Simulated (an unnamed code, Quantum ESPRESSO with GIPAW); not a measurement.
# P2O5: NMR parameters from first principles

Wanted: NMR shieldings and quadrupolar couplings for each site of P2O5.

Main program and level: Quantum ESPRESSO with GIPAW 8.0dev (patched build); DFT, PBEsol, plane-wave PAW (pslibrary 1.0.0 recipes), scalar-relativistic, GIPAW; a patched development version of the program.

### Step 1. Set-up

Symmetry: Pnma, No. 62, orthorhombic system. The conventional cell has a = 9.230 Å, b = 4.940 Å, c = 7.180 Å, α = 90.00°, β = 90.00°, γ = 90.00°. Nearest to P lie 4 O at 1.47 to 1.58 Å. P has 4 O at 1.45 to 1.59 Å nearest. Nearest to O lie 1 P at 1.47 Å. O has 2 P at 1.58 to 1.59 Å nearest. O has 1 P at 1.45 Å nearest. Farther neighbours and most contacts between anions are not listed.

The cell is an entry of the Crystallography Open Database; it need not be the form that is stable at ambient conditions.

This structure had its atoms relaxed beforehand (DFT, PBEsol, plane-wave PAW (pslibrary 1.0.0 recipes), Quantum ESPRESSO with GIPAW), starting from the database entry, since shieldings follow bond lengths closely.

### Step 2. The SCF step

GIPAW is a response on top of the ground state, so the wavefunctions come first. Their errors pass straight into the induced current, hence the tight threshold. No empty states are asked for: the response is solved without them. The mesh has a spacing of 0.35 Å⁻¹ at most. The PAW files were made with ld1.x from the pslibrary 1.0.0 recipes, with GIPAW reconstruction switched on.

run_scf.py

```python
from ase import Atoms
from ase.calculators.espresso import Espresso, EspressoProfile

atoms = Atoms(
    ['P', 'P', 'P', 'P', 'P', 'P', 'P', 'P', 'O', 'O', 'O', 'O', 'O', 'O', 'O', 'O', 'O', 'O', 'O', 'O', 'O', 'O', 'O', 'O', 'O', 'O', 'O', 'O'],
    cell=[
        [9.23000000, 0.00000000, 0.00000000],
        [0.00000000, 4.94000000, 0.00000000],
        [0.00000000, 0.00000000, 7.18000000],
    ],
    scaled_positions=[
        [0.59662021, 0.75000000, 0.34878671],
        [0.40337979, 0.25000000, 0.65121329],
        [0.09662021, 0.75000000, 0.15121329],
        [0.90337979, 0.25000000, 0.84878671],
        [0.75933647, 0.75000000, 0.71095784],
        [0.24066353, 0.25000000, 0.28904216],
        [0.25933647, 0.75000000, 0.78904216],
        [0.74066353, 0.25000000, 0.21095784],
        [0.44646512, 0.75000000, 0.41564675],
        [0.55353488, 0.25000000, 0.58435325],
        [0.94646512, 0.75000000, 0.08435325],
        [0.05353488, 0.25000000, 0.91564675],
        [0.13335015, 0.99815753, 0.28287469],
        [0.86664985, 0.49815753, 0.71712531],
        [0.63335015, 0.50184247, 0.21712531],
        [0.36664985, 0.00184247, 0.78287469],
        [0.86664985, 0.00184247, 0.71712531],
        [0.13335015, 0.50184247, 0.28287469],
        [0.36664985, 0.49815753, 0.78287469],
        [0.63335015, 0.99815753, 0.21712531],
        [0.72595341, 0.75000000, 0.49334777],
        [0.27404659, 0.25000000, 0.50665223],
        [0.22595341, 0.75000000, 0.00665223],
        [0.77404659, 0.25000000, 0.99334777],
        [0.63951930, 0.75000000, 0.84261254],
        [0.36048070, 0.25000000, 0.15738746],
        [0.13951930, 0.75000000, 0.65738746],
        [0.86048070, 0.25000000, 0.34261254],
    ],
    pbc=True,
)
atoms.calc = Espresso(
    profile=EspressoProfile(command='mpirun -np 4 pw.x -nk 4', pseudo_dir='./'),
    pseudopotentials={
        'P': 'P.pbesol-n-kjpaw_psl.1.0.0-gipaw.UPF',
        'O': 'O.pbesol-n-kjpaw_psl.1.0.0-gipaw.UPF',
    },
    input_data={
        'control': {'calculation': 'scf', 'prefix': 'x', 'outdir': './tmp/'},
        'system': {'ecutwfc': 55, 'ecutrho': 330, 'nbnd': 80},
        'electrons': {'conv_thr': 1.0e-10, 'mixing_beta': 0.7, 'electron_maxstep': 100},
    },
    kpts=(2, 4, 3),
    koffset=(1, 1, 1),
)
print('energy', atoms.get_potential_energy(), 'eV')
```

ASE writes espresso.pwi from it and starts pw.x, whose log goes to espresso.pwo.

The run is started by

```sh
$ python run_scf.py
```

What it wrote:

```text
Warning: card &CELL ignored
Warning: card &FCP ignored
Warning: card &RISM ignored

     using ibrav=0 with symmetry is DISCOURAGED, use correct ibrav instead

     bravais-lattice index     =            0
     lattice parameter (alat)  =      17.4422  a.u.
     unit-cell volume          =    2209.2746 (a.u.)^3
     number of atoms/cell      =           28
     number of atomic types    =            2
     number of electrons       =       160.00
     number of Kohn-Sham states=           80
     kinetic-energy cutoff     =      55.0000  Ry
     charge density cutoff     =     330.0000  Ry
     scf convergence threshold =      1.0E-10
     mixing beta               =       0.7000
     number of iterations used =            8  plain     mixing
     Exchange-correlation= SLA-PW-PSX-PSC
                           (   1   4  10   8   0   0   0)
[...]
P                 5.00    30.97376     P ( 1.00)
     O                 6.00    15.99900     O ( 1.00)

      8 Sym. Ops., with inversion, found ( 6 have fractional translation)
[...]
number of k points=     4
[...]
Dense  grid:   223583 G-vectors     FFT dimensions: ( 108,  54,  80)

     Smooth grid:   121691 G-vectors     FFT dimensions: (  90,  48,  72)

     Check: negative core charge=   -0.000004

     Initial potential from superposition of free atoms

     starting charge     159.9987, renormalised to     160.0000
     Starting wfcs are  112 randomized atomic wfcs

     Self-consistent Calculation

     iteration #  1     ecut=    55.00 Ry     beta= 0.70
     Davidson diagonalization with overlap
     ethr =  1.00E-02,  avg # of iterations =  2.0

     total energy              =   -1251.50288708 Ry
     estimated scf accuracy    <       9.83859994 Ry

     iteration #  2     ecut=    55.00 Ry     beta= 0.70
     Davidson diagonalization with overlap
     ethr =  6.15E-03,  avg # of iterations = 10.2

     total energy              =   -1256.88386035 Ry
     estimated scf accuracy    <       8.54769831 Ry

     iteration #  3     ecut=    55.00 Ry     beta= 0.70
     Davidson diagonalization with overlap
     ethr =  5.34E-03,  avg # of iterations =  2.0

     total energy              =   -1256.79071238 Ry
     estimated scf accuracy    <       2.46392956 Ry

[...]
total energy              =   -1259.20563078 Ry
[...]
iteration # 40     ecut=    55.00 Ry     beta= 0.70
     Davidson diagonalization with overlap
     ethr =  1.10E-12,  avg # of iterations =  3.8

     total energy              =   -1259.20563078 Ry
     estimated scf accuracy    <          5.0E-10 Ry

     iteration # 41     ecut=    55.00 Ry     beta= 0.70
     Davidson diagonalization with overlap
     ethr =  3.13E-13,  avg # of iterations =  6.8

     End of self-consistent calculation
     [one-electron energies left out]

!    total energy              =   -1259.20563078 Ry
     total all-electron energy =     -8466.057102 Ry
     estimated scf accuracy    <          8.9E-11 Ry

     The total energy is the sum of the following terms:
     one-electron contribution =    -317.78917244 Ry
     hartree contribution      =     249.30330970 Ry
     xc contribution           =    -184.89202326 Ry
     ewald contribution        =    -495.90054766 Ry
     one-center paw contrib.   =    -509.92719712 Ry

     convergence has been achieved in  41 iterations
[...]
JOB DONE.
```

Wall time 3.4 min (4 MPI ranks of Arm Neoverse V2, shared host); peak memory 1.8 GiB.

It converged in 41 cycles to an estimated accuracy of 9e-11 Ry, on 4 irreducible k-points.

### Step 3. Shieldings

The job finds the current that a weak uniform field induces (applied as a long wave, q_gipaw) and the field that this current makes at each nucleus. On atoms with p or d valence electrons much of the paramagnetic part arises close to the nucleus, where the PAW partial waves rebuild the true states. pawproj makes the reconstruction use the PAW data sets' own projectors.

nmr.in

```
&inputgipaw
  job = 'nmr'
  prefix = 'x'
  tmp_dir = './tmp/'
  restart_mode = 'from_scratch'
  verbosity = 'low'
  q_gipaw = 0.01
  spline_ps = .true.
  conv_threshold = 1.0d-11
  use_nmr_macroscopic_shape = .false.
  pawproj(1) = .true.
  pawproj(2) = .true.
/
```

The run is started by

```sh
$ mpirun -np 4 gipaw.x -in nmr.in > nmr.out
```

What it wrote:

```text
[banner, memory and clock lines left out]
[a note of our patched build left out]

     Parallelizing q-star over 1 images

     IMPORTANT: XC functional enforced from input :
     Exchange-correlation= PBESOL
                           (   1   4  10   8   0   0   0)
     Any further DFT definition will be discarded
     Please, verify this is what you really want

     Check: negative core charge=   -0.000004
[...]
alpha_pv=     44.4747 eV

     spline_ps is .false., expect some extrapolation errors

     q-space interpolation up to    66.00 Rydberg

     GIPAW job: nmr
     NMR macroscopic correction: no
[...]
Computing the magnetic susceptibility     isolve=0    ethr=  0.1000E-10
     Starting from scratch
     k-point #    1 of     4      pool #  1    cpu time:       1.7
[...]
End of magnetic susceptibility calculation

     f-sum rule (1st term):
          -152.2732          0.0000          0.0000
             0.0000       -152.2819          0.0000
             0.0000          0.0000       -152.2994

     f-sum rule (2nd term):
            -3.8877          0.0000          0.0000
             0.0000         -3.8485          0.0000
             0.0000          0.0000         -3.8620

     f-sum rule (should be  -156.1535):
          -156.1609          0.0000          0.0000
             0.0000       -156.1305          0.0000
             0.0000          0.0000       -156.1613

[... susceptibilities left out ...]
     Contributions to the NMR chemical shifts: -------------------------------

     Macroscopic shape contribution in ppm:                    0.00
             0.0000          0.0000          0.0000
             0.0000          0.0000          0.0000
             0.0000          0.0000          0.0000

     Core contribution in ppm:

     Atom  1  P   pos: (  0.596620  0.401408  0.271321)  core sigma:         907.87
     Atom  2  P   pos: (  0.403380  0.133803  0.506578)  core sigma:         907.87
     Atom  3  P   pos: (  0.096620  0.401408  0.117629)  core sigma:         907.87
     Atom  4  P   pos: (  0.903380  0.133803  0.660270)  core sigma:         907.87
     Atom  5  P   pos: (  0.759336  0.401408  0.553053)  core sigma:         907.87
     Atom  6  P   pos: (  0.240664  0.133803  0.224845)  core sigma:         907.87
     Atom  7  P   pos: (  0.259336  0.401408  0.613794)  core sigma:         907.87
     Atom  8  P   pos: (  0.740664  0.133803  0.164104)  core sigma:         907.87
     Atom  9  O   pos: (  0.446465  0.401408  0.323331)  core sigma:         270.50
     Atom 10  O   pos: (  0.553535  0.133803  0.454567)  core sigma:         270.50
     Atom 11  O   pos: (  0.946465  0.401408  0.065618)  core sigma:         270.50
     Atom 12  O   pos: (  0.053535  0.133803  0.712280)  core sigma:         270.50
     Atom 13  O   pos: (  0.133350  0.534225  0.220048)  core sigma:         270.50
     Atom 14  O   pos: (  0.866650  0.266620  0.557850)  core sigma:         270.50
     Atom 15  O   pos: (  0.633350  0.268592  0.168901)  core sigma:         270.50
     Atom 16  O   pos: (  0.366650  0.000986  0.608997)  core sigma:         270.50
     Atom 17  O   pos: (  0.866650  0.000986  0.557850)  core sigma:         270.50
     Atom 18  O   pos: (  0.133350  0.268592  0.220048)  core sigma:         270.50
[...]
Atom 27  O   pos: (  0.139519  0.401408  0.511380)  core sigma:         270.50
     Atom 28  O   pos: (  0.860481  0.133803  0.266518)  core sigma:         270.50

     Bare contribution in ppm:

     Atom  1  P   pos: (  0.596620  0.401408  0.271321)  bare sigma:         -37.92
[...]
Atom  2  P   pos: (  0.403380  0.133803  0.506578)  bare sigma:         -37.92
[...]
Atom  3  P   pos: (  0.096620  0.401408  0.117629)  bare sigma:         -37.92
[...]
Atom  4  P   pos: (  0.903380  0.133803  0.660270)  bare sigma:         -37.92
[...]
Atom  5  P   pos: (  0.759336  0.401408  0.553053)  bare sigma:         -37.72
[...]
Atom  6  P   pos: (  0.240664  0.133803  0.224845)  bare sigma:         -37.72
[...]
Atom  7  P   pos: (  0.259336  0.401408  0.613794)  bare sigma:         -37.72
[...]
Atom  8  P   pos: (  0.740664  0.133803  0.164104)  bare sigma:         -37.72
[...]
Atom  9  O   pos: (  0.446465  0.401408  0.323331)  bare sigma:          34.99
[...]
Atom 10  O   pos: (  0.553535  0.133803  0.454567)  bare sigma:          34.99
[...]
Atom 11  O   pos: (  0.946465  0.401408  0.065618)  bare sigma:          34.99
[...]
Atom 12  O   pos: (  0.053535  0.133803  0.712280)  bare sigma:          34.99
[...]
Atom 13  O   pos: (  0.133350  0.534225  0.220048)  bare sigma:          33.56
[...]
Atom 14  O   pos: (  0.866650  0.266620  0.557850)  bare sigma:          33.56
[...]
Atom 15  O   pos: (  0.633350  0.268592  0.168901)  bare sigma:          33.56
[...]
Atom 16  O   pos: (  0.366650  0.000986  0.608997)  bare sigma:          33.56
[...]
Atom  5  P   pos: (  0.759336  0.401408  0.553053)  para_lq sigma:          28.57
[...]
Atom  6  P   pos: (  0.240664  0.133803  0.224845)  para_lq sigma:          28.57
[...]
Atom  7  P   pos: (  0.259336  0.401408  0.613794)  para_lq sigma:          28.57
[...]
Atom  8  P   pos: (  0.740664  0.133803  0.164104)  para_lq sigma:          28.57
[...]
Atom  9  O   pos: (  0.446465  0.401408  0.323331)  para_lq sigma:        -209.31
[...]
Atom 10  O   pos: (  0.553535  0.133803  0.454567)  para_lq sigma:        -209.31
[...]
Atom 11  O   pos: (  0.946465  0.401408  0.065618)  para_lq sigma:        -209.31
[...]
Atom 12  O   pos: (  0.053535  0.133803  0.712280)  para_lq sigma:        -209.31
[...]
Atom 13  O   pos: (  0.133350  0.534225  0.220048)  para_lq sigma:        -205.64
[...]
Atom 14  O   pos: (  0.866650  0.266620  0.557850)  para_lq sigma:        -205.64
[...]
Atom 15  O   pos: (  0.633350  0.268592  0.168901)  para_lq sigma:        -205.64
[...]
Atom 16  O   pos: (  0.366650  0.000986  0.608997)  para_lq sigma:        -205.64
[...]
Atom 17  O   pos: (  0.866650  0.000986  0.557850)  para_lq sigma:        -205.64
[...]
Atom 18  O   pos: (  0.133350  0.268592  0.220048)  para_lq sigma:        -205.64
[...]
Atom 27  O   pos: (  0.139519  0.401408  0.511380)  para_lq sigma:        -210.45
[...]
Atom 28  O   pos: (  0.860481  0.133803  0.266518)  para_lq sigma:        -210.45
[...]
Total NMR chemical shifts in ppm: ---------------------------------------
     (adopting the Simpson convention for anisotropy and asymmetry)-----------

     Atom  1  P   pos: (  0.596620  0.401408  0.271321)  Total sigma:         336.85
           485.1327          0.0000       -114.2034
             0.0000        256.2721          0.0000
           -82.9024         -0.0000        269.1437

     P       1    anisotropy:    279.74    eta:    0.1359
[...]
Atom  2  P   pos: (  0.403380  0.133803  0.506578)  Total sigma:         336.85
[... its tensor is left out ...]
     Atom  3  P   pos: (  0.096620  0.401408  0.117629)  Total sigma:         336.85
[... its tensor is left out ...]
     Atom  4  P   pos: (  0.903380  0.133803  0.660270)  Total sigma:         336.85
[... its tensor is left out ...]
     Atom  5  P   pos: (  0.759336  0.401408  0.553053)  Total sigma:         340.17
           420.5280         -0.0000       -144.5381
            -0.0000        243.1591         -0.0000
          -137.1030          0.0000        356.8314

     P       5    anisotropy:    289.33    eta:    0.0059
[...]
Atom  6  P   pos: (  0.240664  0.133803  0.224845)  Total sigma:         340.17
[... its tensor is left out ...]
     Atom  7  P   pos: (  0.259336  0.401408  0.613794)  Total sigma:         340.17
[... its tensor is left out ...]
     Atom  8  P   pos: (  0.740664  0.133803  0.164104)  Total sigma:         340.17
[... its tensor is left out ...]
     Atom  9  O   pos: (  0.446465  0.401408  0.323331)  Total sigma:         124.70
           160.6984          0.0000        -24.2404
             0.0000        107.5388         -0.0000
           -25.5927          0.0000        105.8487

     O       9    anisotropy:     68.45    eta:    0.2480
[...]
Atom 10  O   pos: (  0.553535  0.133803  0.454567)  Total sigma:         124.70
[... its tensor is left out ...]
     Atom 11  O   pos: (  0.946465  0.401408  0.065618)  Total sigma:         124.70
[... its tensor is left out ...]
     Atom 12  O   pos: (  0.053535  0.133803  0.712280)  Total sigma:         124.70
[... its tensor is left out ...]
     Atom 13  O   pos: (  0.133350  0.534225  0.220048)  Total sigma:         124.96
           121.0247         42.4761         19.1911
            38.5754        150.2837         17.1302
            16.3696         19.5782        103.5865

     O      13    anisotropy:     92.22    eta:    0.1359
[...]
Atom 14  O   pos: (  0.866650  0.266620  0.557850)  Total sigma:         124.96
[... its tensor is left out ...]
     Atom 15  O   pos: (  0.633350  0.268592  0.168901)  Total sigma:         124.96
[... its tensor is left out ...]
     Atom 16  O   pos: (  0.366650  0.000986  0.608997)  Total sigma:         124.96
[... its tensor is left out ...]
     Atom 17  O   pos: (  0.866650  0.000986  0.557850)  Total sigma:         124.96
[... its tensor is left out ...]
     Atom 18  O   pos: (  0.133350  0.268592  0.220048)  Total sigma:         124.96
[... its tensor is left out ...]
     Atom 19  O   pos: (  0.366650  0.266620  0.608997)  Total sigma:         124.96
[... its tensor is left out ...]
     Atom 20  O   pos: (  0.633350  0.534225  0.168901)  Total sigma:         124.96
[... its tensor is left out ...]
     Atom 21  O   pos: (  0.725953  0.401408  0.383774)  Total sigma:         123.69
           115.0576          0.0000         41.5153
             0.0000         93.9787         -0.0000
            39.2609         -0.0000        162.0270

     O      21    anisotropy:     92.36    eta:    0.0350
[...]
Atom 22  O   pos: (  0.274047  0.133803  0.394124)  Total sigma:         123.69
[... its tensor is left out ...]
     Atom 23  O   pos: (  0.225953  0.401408  0.005175)  Total sigma:         123.69
[... its tensor is left out ...]
     Atom 24  O   pos: (  0.774047  0.133803  0.772723)  Total sigma:         123.69
[... its tensor is left out ...]
     Atom 25  O   pos: (  0.639519  0.401408  0.655467)  Total sigma:         126.43
           156.4102         -0.0000        -32.5985
            -0.0000         96.3677          0.0000
           -29.5334         -0.0000        126.5209

     O      25    anisotropy:     74.26    eta:    0.2146
[...]
Atom 26  O   pos: (  0.360481  0.133803  0.122431)  Total sigma:         126.43
[... its tensor is left out ...]
     Atom 27  O   pos: (  0.139519  0.401408  0.511380)  Total sigma:         126.43
[... its tensor is left out ...]
     Atom 28  O   pos: (  0.860481  0.133803  0.266518)  Total sigma:         126.43
[... its tensor is left out ...]
```

The job ended after 23 min (4 MPI ranks; peak memory 1.3 GiB; 1.5 h of CPU time).

The f-sum rule is met to 0.023 of 156.2 (0.01 %). Converged shieldings require that this miss be small, but a small miss does not prove them.

From the symmetric part of each tensor, with principal values σ11 ≤ σ22 ≤ σ33: σ_iso is their mean, the span is σ33 − σ11 and the skew 3(σ_iso − σ22)/span. (gipaw.x prints an anisotropy in another convention.)

```tsv
site	atom no.	atoms in cell	σ_iso (ppm)	span (ppm)	skew
P(1)	1	4	336.8	292.4	0.83
P(2)	5	4	340.2	289.9	0.99
O(1)	9	4	124.7	74.1	0.69
O(2)	13	8	125.0	96.4	0.83
O(3)	21	4	123.7	93.4	0.95
O(4)	25	4	126.4	79.6	0.73
```

The macroscopic shape term is switched off. For a spherical sample the valence susceptibility of this run would add about 9 ppm to every site, a rough estimate, since the susceptibility converges slowly and lacks part of the PAW terms. Differences within the crystal don't depend on it, but shieldings of different compounds can't be compared to better than a few ppm without it.

In this run the largest span is that of P(1) (site symmetry m), with principal values 230.9, 256.3 and 523.3 ppm. On O(1) the most shielded direction lies along its short bond to P: a field along the bond can't mix the bonding orbital with those across it, so the paramagnetic term is smallest there.

(Part 1 of 2 ends here.)

[Banner, clock, file and message-heading lines were taken out of the pw.x and gipaw.x logs.]

[Logs are printed without paths, hosts, clocks, repeated set-up lines and the standing remarks that a program may print on its own settings, such as how far it seeks lower states.]

[Hosts, paths, dates, database ids (printed as entryN), source tags and the programs' standing remarks are cut or masked in the printed files.]

[Where no reference line passes its bar on scatter, no shift is given, so a measured shift of this compound may stand uncompared.]
